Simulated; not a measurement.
# hypothetical CsCo2O2: parallel and opposed starts, part 2 of 2

Wanted: the moments of hypothetical CsCo2O2 and the energy of each order that was tried.

Plane-wave spin-polarised DFT; first run at PBE with U = 3.5 eV on Co d; each input names its own settings.

So far: The starting structure; Coarse relaxation; Relaxing the structure. The relaxed cell has a = 3.686, c = 12.604 Å (conventional setting).

### 4. Order 1, typed as ferro ++

Level of this step: PBE with U = 3.5 eV on Co d; plane-wave spin-polarised DFT, collinear, default PAW files, self-consistent single point.

The first start has every moment pointing the same way.

File input.yaml:

```yaml
crystal:
  lattice:
    - [-1.84312368, 1.84312368, 6.30192546]
    - [1.84312368, -1.84312368, 6.30192546]
    - [1.84312368, 1.84312368, -6.30192546]
  atoms:
    - { symbol: Cs, position: [0.0, 0.0, 0.0] }
    - { symbol: Co, position: [0.75, 0.25, 0.5], spin: 3.0 }
    - { symbol: Co, position: [0.25, 0.75, 0.5], spin: 3.0 }
    - { symbol: O, position: [0.33197325, 0.33197325, 0.0] }
    - { symbol: O, position: [0.66802675, 0.66802675, 0.0] }
magnetization:
  spin_polarized: true
kpoints:
  mp_grid: { grid: [10, 10, 10] }
hamiltonian:
  xc: pbe
  hubbard: { sites: [{ species: Co, l: d, u_eff: 3.5 }] }
scf:
  occupations: { method: fermi_dirac, width: 0.1 }
checkpoint:
  write: ground.run
  compress: false
  write_wavefunctions: false
  write_every: 100000
```

The run is started by

```
dft run input.yaml --threads 2 --pin off --max-ram 5120MiB --backend cpu --events-out ev --progress --plain --runs-dir out
```

Numbers of over 12 decimals in the logs are rounded to 6 here.

Log:

```text
[...]
Crystal: 5 atoms, lattice volume = 85.633 Å³
Basis set: ecut = 420 eV, 1697 PW (Γ), FFT grids on a1+a3, a2+a3, a3
Bands: 37, of which v1, the nominal top of the filled ones, is band 28 counted from 1 (27 counted from 0)
Symmetry: 16 space group operations
[...]
k-points: 102 of 1000
[...]
Starting moments: Σ|m| = 6 μB on 2 of 5 sites
[...]
SCF iter   1: F=—  HF=-17055.361155 eV  |F-HF|=—  |Δ(HF+E_count)|=         —  Δρ=2.08e-1 (↑6.79e-2 ↓2.08e-1)  dr2=4.98e1  dr2_m=5.89e0  M=3.624 μB ∫|m|=3.637 μB  β_m=0.30  ethr=3.10e-3  ⟨swp⟩=7.2  Hψ=31223  notcnv=0
[...]
SCF iter   7: F=—  HF=-17052.425018 eV  |F-HF|=—  |Δ(HF+E_count)|=   1.92e-1  Δρ=9.43e-3 (↑3.67e-3 ↓9.43e-3)  dr2=3.16e-2  dr2_m=2.58e-2  M=5.056 μB ∫|m|=5.255 μB  β_m=0.30  ethr=5.74e-5  ⟨swp⟩=2.1  Hψ=10903  notcnv=0  defer=217
[...]
spin-set hold released at iteration 7 (site moments contracting): the magnetisation degrees of freedom join the quasi-Newton model from the next iteration; the mixer history was flushed
SCF iter   8: F=—  HF=-17052.624467 eV  |F-HF|=—  |Δ(HF+E_count)|=   1.99e-1  Δρ=1.25e-2 (↑2.49e-3 ↓1.25e-2)  dr2=3.17e-2  dr2_m=4.15e-2  M=5.061 μB ∫|m|=5.237 μB  β_m=0.65  ethr=5.74e-5  ⟨swp⟩=1.9  Hψ=8612  notcnv=0  defer=217
[...]
SCF iter  25: F=-17053.157336 eV  HF=-17053.157336 eV  |F-HF|=1.33e-9  |Δ(HF+E_count)|=   1.31e-9  Δρ=1.35e-6 (↑7.45e-7 ↓1.35e-6)  dr2=2.28e-9  dr2_m=1.61e-10  M=5.133 μB ∫|m|=5.256 μB  ethr=7.40e-11  ⟨swp⟩=1.0  Hψ=19841  notcnv=0
SCF 1 converged in 25 iterations: F = -17053.157336 eV  dr2 = 2.28e-9
[...]
Symmetry: 8 space group operations
k-points: 171 of 1000
[...]
SCF iter   7: F=-17053.224885 eV  HF=-17053.224885 eV  |F-HF|=2.80e-10  |Δ(HF+E_count)|=  1.71e-10  Δρ=1.15e-6 (↑4.37e-7 ↓1.15e-6)  dr2=6.84e-10  dr2_m=3.71e-10  M=5.079 μB ∫|m|=5.144 μB  ethr=1.34e-12  ⟨swp⟩=1.0  Hψ=42721  notcnv=0
SCF 2 converged in 7 iterations: F = -17053.224885 eV  dr2 = 6.84e-10
[...]
SCF iter   2: F=-17053.224885 eV  HF=-17053.224885 eV  |F-HF|=7.28e-12  |Δ(HF+E_count)|=  3.64e-11  Δρ=6.77e-7 (↑4.47e-7 ↓6.77e-7)  dr2=2.30e-10  dr2_m=1.94e-10  M=5.079 μB ∫|m|=5.144 μB  ethr=1.24e-12  ⟨swp⟩=3.7  Hψ=29340  notcnv=0
SCF 3 converged in 2 iterations: F = -17053.224885 eV  dr2 = 2.30e-10
k-points: 102 of 1000 (time reversal used)
[...]
SCF iter   4: F=—  HF=-17053.191644 eV  |F-HF|=—  |Δ(HF+E_count)|=   5.41e-4  Δρ=1.44e-4 (↑1.44e-4 ↓9.73e-5)  dr2=3.42e-5  dr2_m=6.91e-6  M=5.125 μB ∫|m|=5.208 μB  ethr=1.82e-6  ⟨swp⟩=1.0  Hψ=18128  notcnv=0
an SCF from an earlier converged SCF that another search, or another magnetic order, replaced, along what its orbitals showed of its open shells (or to have them read), with 8 of the crystal's symmetry operations given up, reached no lower state that the run goes on to. This is no proof of a minimum
Symmetry: 4 space group operations
k-points: 171 of 1000 (time reversal used)
[...]
SCF iter   4: F=-17053.224885 eV  HF=-17053.224885 eV  |F-HF|=3.38e-8  |Δ(HF+E_count)|=   1.67e-7  Δρ=4.91e-6 (↑3.41e-6 ↓4.91e-6)  dr2=3.43e-8  dr2_m=8.30e-10  M=5.079 μB ∫|m|=5.144 μB  ethr=1.82e-10  ⟨swp⟩=1.4  Hψ=26856  notcnv=0
SCF 4 converged in 4 iterations: F = -17053.224885 eV  dr2 = 3.43e-8
[...]
an SCF along what the orbitals of the run's state read of its open shells (or to have them read: on a GPU, or by another smearing), with 12 of the crystal's symmetry operations given up (171 k-points in place of 102), reached no lower state that the run goes on to. This is no proof of a minimum
SCF converged after 2 iterations
Magnetization: 5.0792 μB (30.0396 up, 24.9604 down)
Absolute magnetization: 5.1420 μB (∫|ρ↑−ρ↓|, with the PAW one-centre terms)
[...]
Per-site moments (μB) at R_I (Å): [(-0.00129051, 1.385363), (2.210111, 0.871592), (2.210111, 0.871592), (0.163613, 0.871592), (0.163613, 0.871592)]
Free energy (F): -17053.224885 eV
[...]
Internal energy: -17053.182869 eV  (E = F + TS)
E sigma→0 (E₀):  -17053.203877 eV
Entropy (-TS):   -0.042016 eV (-8.403 meV/atom)
Fermi energy:    10.419142 eV
[...]
--- Band table (eV; the first three rows and the last of 342) ---
  k-point 0 ↑: bands = [... 24 lower, 7.1928, 7.3595, 7.7855, 8.6488, 8.6919, 8.8372, 9.7063, 12.2555, ... 5 higher]
  k-point 1 ↑: bands = [... 24 lower, 6.9826, 7.2881, 7.8933, 8.5227, 8.6070, 8.7483, 10.2152, 12.7475, ... 5 higher]
  k-point 2 ↑: bands = [... 24 lower, 6.6237, 7.0580, 7.9758, 8.3373, 8.4144, 8.5668, 11.1453, 14.0685, ... 5 higher]
  k-point 170 ↓: bands = [... 24 lower, 10.9695, 11.1498, 11.5164, 11.5567, 12.4590, 12.7023, 12.7364, 12.7663, ... 5 higher]
Occupation matrices written to <dir>
```

The job ended after 6 min (2 threads of Arm Neoverse V2, shared host; peak memory 2.9 GiB; 12 min of CPU time).

Site moment by atom:

| atom | site moment (μB) |
| --- | --- |
| Cs1 | 0.00 |
| Co2 | 2.21 |
| Co3 | 2.21 |
| O4 | 0.16 |
| O5 | 0.16 |

The run ends ferromagnetic, with moments up to 2.21 μB.

### 5. Run 2 (antiferro +−)

Now an order with opposed moments, at the same cutoff and smearing.

To compare like with like, the orbital state of the lowest run so far is carried over.

File input.yaml:

```yaml
crystal:
  lattice:
    - [-1.84312368, 1.84312368, 6.30192546]
    - [1.84312368, -1.84312368, 6.30192546]
    - [1.84312368, 1.84312368, -6.30192546]
  atoms:
    - { symbol: Cs, position: [0.0, 0.0, 0.0] }
    - { symbol: Co, position: [0.75, 0.25, 0.5], spin: 3.0 }
    - { symbol: Co, position: [0.25, 0.75, 0.5], spin: -3.0 }
    - { symbol: O, position: [0.33197325, 0.33197325, 0.0] }
    - { symbol: O, position: [0.66802675, 0.66802675, 0.0] }
magnetization:
  spin_polarized: true
kpoints:
  mp_grid: { grid: [10, 10, 10] }
hamiltonian:
  xc: pbe
  hubbard:
    occupation_matrices:
      a1_more:
        matrix:
          - [0.992, 0.0, 0.0, 0.0002, 0.0]
          - [0.0, 0.9924, 0.0, 0.0, 0.0]
          - [0.0, 0.0, 0.991, 0.0, 0.0]
          - [0.0002, 0.0, 0.0, 0.9912, 0.0]
          - [0.0, 0.0, 0.0, 0.0, 0.9923]
      a1_less:
        matrix:
          - [0.9573, 0.0, 0.0, -0.1266, 0.0]
          - [0.0, 0.0923, 0.0, 0.0, 0.0]
          - [0.0, 0.0, 0.4838, 0.0, 0.0]
          - [-0.1266, 0.0, 0.0, 0.1309, 0.0]
          - [0.0, 0.0, 0.0, 0.0, 0.966]
      a2_more:
        matrix:
          - [0.992, 0.0, 0.0, 0.0002, 0.0]
          - [0.0, 0.9924, 0.0, 0.0, 0.0]
          - [0.0, 0.0, 0.991, 0.0, 0.0]
          - [0.0002, 0.0, 0.0, 0.9912, 0.0]
          - [0.0, 0.0, 0.0, 0.0, 0.9923]
      a2_less:
        matrix:
          - [0.9573, 0.0, 0.0, -0.1266, 0.0]
          - [0.0, 0.0923, 0.0, 0.0, 0.0]
          - [0.0, 0.0, 0.4838, 0.0, 0.0]
          - [-0.1266, 0.0, 0.0, 0.1309, 0.0]
          - [0.0, 0.0, 0.0, 0.0, 0.966]
    sites:
      - { site: 1, l: d, u_eff: 3.5, starting_ns: [{ spin: up, occupation_matrix: a1_more }, { spin: down, occupation_matrix: a1_less }] }
      - { site: 2, l: d, u_eff: 3.5, starting_ns: [{ spin: up, occupation_matrix: a2_less }, { spin: down, occupation_matrix: a2_more }] }
scf:
  occupations: { method: fermi_dirac, width: 0.1 }
  lower_state_search: "off"
checkpoint:
  write: ground.run
  compress: false
  write_wavefunctions: false
  write_every: 100000
```

Log:

```text
Warning: crystal.symmetry: narrowed to the stabiliser of the occupation matrices — unitary ops 8 → 4, anti-unitary 8 → 4; lowered by the specified shells (site 1, l: d), (site 2, l: d); largest admitted image defect 4.4e-16, smallest excluded 3.9e-1 — at a splitting's scale: the group the occupation matrices' own texture admits
[...]
Crystal: 5 atoms, lattice volume = 85.633 Å³
Basis set: ecut = 420 eV, 1697 PW (Γ), FFT grids on a1+a3, a2+a3, a3
Bands: 37, of which v1, the nominal top of the filled ones, is band 28 counted from 1 (27 counted from 0)
Symmetry: 4 space group operations
k-points: 171 of 1000 (time reversal used)
[...]
Starting moments: Σ|m| = 6 μB on 2 of 5 sites
[...]
SCF iter   1: F=—  HF=-17056.541280 eV  |F-HF|=—  |Δ(HF+E_count)|=         —  Δρ=1.38e-1 (↑1.38e-1 ↓1.38e-1)  dr2=3.82e1  dr2_m=4.45e0  M=-0.000 μB ∫|m|=3.565 μB  β_m=0.30  ethr=3.10e-3  ⟨swp⟩=6.5  Hψ=51094  notcnv=0  defer=128
[...]
SCF iter  21: F=-17053.122894 eV  HF=-17053.122894 eV  |F-HF|=3.21e-8  |Δ(HF+E_count)|=   4.74e-9  Δρ=4.32e-6 (↑3.75e-6 ↓4.32e-6)  dr2=3.85e-8  dr2_m=2.61e-9  M=0.000 μB ∫|m|=4.753 μB  ethr=1.06e-10  ⟨swp⟩=1.0  Hψ=31560  notcnv=0
SCF 1 converged in 21 iterations: F = -17053.122894 eV  dr2 = 3.85e-8
[...]
SCF converged after 21 iterations
an eigenvalue changed by more than its tolerance at an iteration that met the thresholds in force, so the SCF went on 1 time: the last check found none over its tolerance
Magnetization: 0.0001 μB (27.5000 up, 27.5000 down)
Absolute magnetization: 4.7513 μB (∫|ρ↑−ρ↓|, with the PAW one-centre terms)
[...]
Per-site moments (μB) at R_I (Å): [(3.6774114854349394e-7, 1.385363), (2.113766, 0.871592), (-2.113699, 0.871592), (0.039526, 0.871592), (-0.039520, 0.871592)]
Free energy (F): -17053.122894 eV
[...]
Internal energy: -17053.064073 eV  (E = F + TS)
E sigma→0 (E₀):  -17053.093483 eV
Entropy (-TS):   -0.058821 eV (-11.764 meV/atom)
Fermi energy:    10.501199 eV
[...]
--- Specified on-site occupations, and those of the state reported ---
  electrons in the specified blocks: 15.1784 specified, 15.2059 found
  site 2 (l=d) ↑: largest change of an orbital's occupation 0.0582; electrons 2.6303 specified, 2.6720 found; spectral distance 0.0661
  site 1 (l=d) ↓: largest change of an orbital's occupation 0.0581; electrons 2.6303 specified, 2.6719 found; spectral distance 0.0660
[...]
Occupation matrices written to <dir>
```

Elapsed: 88 s, on 2 threads; peak memory 1.1 GiB.

Site moment by atom:

| atom | site moment (μB) |
| --- | --- |
| Cs1 | 0.00 |
| Co2 | 2.11 |
| Co3 | -2.11 |
| O4 | 0.04 |
| O5 | -0.04 |

The run ends antiferromagnetic, with moments up to 2.11 μB, 20.4 meV an atom above the first run in free energy.

### 6. Order 3, typed as antiferro q=(0,1/2,0) +−+−

Wavevectors q are in fractions of the reciprocal vectors of the first cell as typed.

To compare like with like, the orbital state of the lowest run so far is carried over.

The cell is doubled to 10 atoms to hold this order.

Changes to input.yaml since step 5:

```diff
@@ -3,3 +3,3 @@
     - [-1.84312368, 1.84312368, 6.30192546]
-    - [1.84312368, -1.84312368, 6.30192546]
+    - [3.68624736, -3.68624736, 12.60385092]
     - [1.84312368, 1.84312368, -6.30192546]
@@ -7,6 +7,11 @@
     - { symbol: Cs, position: [0.0, 0.0, 0.0] }
-    - { symbol: Co, position: [0.75, 0.25, 0.5], spin: 3.0 }
-    - { symbol: Co, position: [0.25, 0.75, 0.5], spin: -3.0 }
-    - { symbol: O, position: [0.33197325, 0.33197325, 0.0] }
-    - { symbol: O, position: [0.66802675, 0.66802675, 0.0] }
+    - { symbol: Cs, position: [0.0, 0.5, 0.0] }
+    - { symbol: Co, position: [0.75, 0.125, 0.5], spin: 3.0 }
+    - { symbol: Co, position: [0.75, 0.625, 0.5], spin: -3.0 }
+    - { symbol: Co, position: [0.25, 0.375, 0.5], spin: 3.0 }
+    - { symbol: Co, position: [0.25, 0.875, 0.5], spin: -3.0 }
+    - { symbol: O, position: [0.33197325, 0.165986625, 0.0] }
+    - { symbol: O, position: [0.33197325, 0.665986625, 0.0] }
+    - { symbol: O, position: [0.66802675, 0.334013375, 0.0] }
+    - { symbol: O, position: [0.66802675, 0.834013375, 0.0] }
 magnetization:
@@ -14,3 +19,3 @@
 kpoints:
-  mp_grid: { grid: [10, 10, 10] }
+  mp_grid: { grid: [10, 5, 10] }
 hamiltonian:
@@ -48,4 +53,6 @@
     sites:
-      - { site: 1, l: d, u_eff: 3.5, starting_ns: [{ spin: up, occupation_matrix: a1_more }, { spin: down, occupation_matrix: a1_less }] }
-      - { site: 2, l: d, u_eff: 3.5, starting_ns: [{ spin: up, occupation_matrix: a2_less }, { spin: down, occupation_matrix: a2_more }] }
+      - { site: 2, l: d, u_eff: 3.5, starting_ns: [{ spin: up, occupation_matrix: a1_more }, { spin: down, occupation_matrix: a1_less }] }
+      - { site: 3, l: d, u_eff: 3.5, starting_ns: [{ spin: up, occupation_matrix: a1_less }, { spin: down, occupation_matrix: a1_more }] }
+      - { site: 4, l: d, u_eff: 3.5, starting_ns: [{ spin: up, occupation_matrix: a2_more }, { spin: down, occupation_matrix: a2_less }] }
+      - { site: 5, l: d, u_eff: 3.5, starting_ns: [{ spin: up, occupation_matrix: a2_less }, { spin: down, occupation_matrix: a2_more }] }
 scf:
```

Log:

```text
[...]
Crystal: 10 atoms, lattice volume = 171.266 Å³
Basis set: ecut = 420 eV, 3369 PW (Γ), FFT grids on a1+a3, a2+2a3, a3
Bands: 74, of which v1, the nominal top of the filled ones, is band 55 counted from 1 (54 counted from 0)
Symmetry: 4 space group operations
[...]
k-points: 141 of 500
[...]
Starting moments: Σ|m| = 12 μB on 4 of 10 sites
[...]
Free energy (F): -34106.378435 eV
[...]
Internal energy: -34106.284094 eV  (E = F + TS)
E sigma→0 (E₀):  -34106.331264 eV
Entropy (-TS):   -0.094342 eV (-9.434 meV/atom)
Fermi energy:    10.445060 eV
[...]
--- Specified on-site occupations, and those of the state reported ---
  electrons in the specified blocks: 30.3568 specified, 30.4062 found
[...]
Occupation matrices written to <dir>
[key lines of the parts left out:]
SCF converged after 23 iterations
Magnetization: 0.0000 μB (55.0000 up, 55.0000 down)
```

It took 2.2 min on 2 threads; peak memory 2.4 GiB; 4.2 min of CPU time.

Site moment by atom:

| atom | site moment (μB) |
| --- | --- |
| Cs1 | 0.00 |
| Cs2 | 0.00 |
| Co3 | 2.15 |
| Co4 | -2.15 |
| Co5 | 2.15 |
| Co6 | -2.15 |
| O7 | 0.10 |
| O8 | -0.10 |
| O9 | 0.10 |
| O10 | -0.10 |

The run ends antiferromagnetic, with moments up to 2.15 μB, 7.13 meV an atom above the first run in free energy.

### 7. Start 4: antiferro q=(0,0,1/2) +−+−

A self-consistent run from these starting moments shows which magnetic state they lead to.

The shells start from the occupation matrices of the lowest run so far, in the hope that the orders share one orbital state.

This order needs a doubled cell of 10 atoms.

This run holds the same structure in another cell (b 13.639 → 6.820 Å, c 6.820 → 13.639 Å).

input.yaml, the sections that differ from step 6:

```yaml
crystal:
  lattice:
    - [-1.84312368, 1.84312368, 6.30192546]
    - [1.84312368, -1.84312368, 6.30192546]
    - [3.68624736, 3.68624736, -12.60385092]
  atoms:
    - { symbol: Cs, position: [0.0, 0.0, 0.0] }
    - { symbol: Cs, position: [0.0, 0.0, 0.5] }
    - { symbol: Co, position: [0.75, 0.25, 0.25], spin: 3.0 }
    - { symbol: Co, position: [0.75, 0.25, 0.75], spin: -3.0 }
    - { symbol: Co, position: [0.25, 0.75, 0.25], spin: 3.0 }
    - { symbol: Co, position: [0.25, 0.75, 0.75], spin: -3.0 }
    - { symbol: O, position: [0.33197325, 0.33197325, 0.0] }
    - { symbol: O, position: [0.33197325, 0.33197325, 0.5] }
    - { symbol: O, position: [0.66802675, 0.66802675, 0.0] }
    - { symbol: O, position: [0.66802675, 0.66802675, 0.5] }
kpoints:
  mp_grid: { grid: [10, 10, 5] }
# magnetization, hamiltonian, scf, checkpoint: as in step 6
```

Log:

```text
[...]
Crystal: 10 atoms, lattice volume = 171.266 Å³
Basis set: ecut = 420 eV, 3389 PW (Γ), FFT grids on a1+a2+a3, a2, −a1+a2
Bands: 74, of which v1, the nominal top of the filled ones, is band 55 counted from 1 (54 counted from 0)
Symmetry: 4 space group operations
k-points: 141 of 500
[...]
Starting moments: Σ|m| = 12 μB on 4 of 10 sites
[...]
Free energy (F): -34106.159691 eV
[...]
Internal energy: -34106.015523 eV  (E = F + TS)
E sigma→0 (E₀):  -34106.087607 eV
Entropy (-TS):   -0.144168 eV (-14.417 meV/atom)
Fermi energy:    10.559047 eV
[...]
--- Specified on-site occupations, and those of the state reported ---
  electrons in the specified blocks: 30.3568 specified, 30.3995 found
[...]
Occupation matrices written to <dir>
[key lines of the parts left out:]
SCF converged after 25 iterations
Magnetization: 0.0000 μB (55.0000 up, 55.0000 down)
```

Run time: 2.1 min. Hardware: 2 threads; peak memory 2.4 GiB; 4.2 min of CPU time.

The run ends antiferromagnetic, with moments up to 2.13 μB, 29.0 meV an atom above the first run in free energy.

### 8. Energies of the orders

Lowest of the starts tried; no proof of the ground state. Ranking, by row:

| typed order | final state | order kept | energy over the lowest (meV an atom) | energy (meV a magnetic atom) | largest moment (μB) | net moment (μB a cell) | atoms |
| --- | --- | --- | --- | --- | --- | --- | --- |
| ferro ++ | ferromagnetic | yes | 0 | 0 | 2.21 | 5.079 | 5 |
| antiferro q=(0,1/2,0) +-+- | antiferromagnetic | yes | 7.133 | 17.83 | 2.151 | 0 | 10 |
| antiferro +- | antiferromagnetic | yes | 20.4 | 50.99 | 2.114 | 0 | 5 |
| antiferro q=(0,0,1/2) +-+- | antiferromagnetic | yes | 29.01 | 72.52 | 2.129 | 0 | 10 |

### 9. Summary of results

* lowest state found: ferromagnetic (typed ferro ++)
* largest site moment in that state: 2.21 μB
* net moment a cell in that state: 5.08 μB
* next state: antiferromagnetic, 17.8 meV a magnetic atom higher

Of the runs that finished, the ferromagnetic state from the start «ferro ++» lies lowest, with moments up to 2.21 μB, 18 meV a magnetic atom below the next, an antiferromagnetic state. The moments on Co change by no more than 5 % between the orders, so they keep their size. Over both relaxations the volume changed by -12.9 %. The shortest Co–Co distance went from 2.61 to 2.61 Å.

**Limits.** Only free energies at a smearing of 0.1 eV are compared; with states at the Fermi level the differences shift at zero width. Only the starts of this study were tried, which is no proof of the ground state: further patterns and wavevectors are not in the ranking. This state has no gap, for one spin at least. Whether the real crystal is a metal was not checked: correlation or a distortion that this level or cell lacks can open a gap in such compounds, and a U can create order in a metal. The compound is invented; its stability against other structures was not tested.

[Logs and program files are shortened in this print: banners, set-up blocks, solver, clock and traceback lines can be left out without a mark of their own.]

[Logs are printed without paths, hosts, clocks, repeated set-up lines and the standing remarks that a program may print on its own settings, such as how far it seeks lower states.]

[Hosts, paths, dates, database ids (printed as entryN), source tags and the programs' standing remarks are cut or masked in the printed files.]

[Where a cell is said to come from a database of computed structures, the database is the Materials Project.]
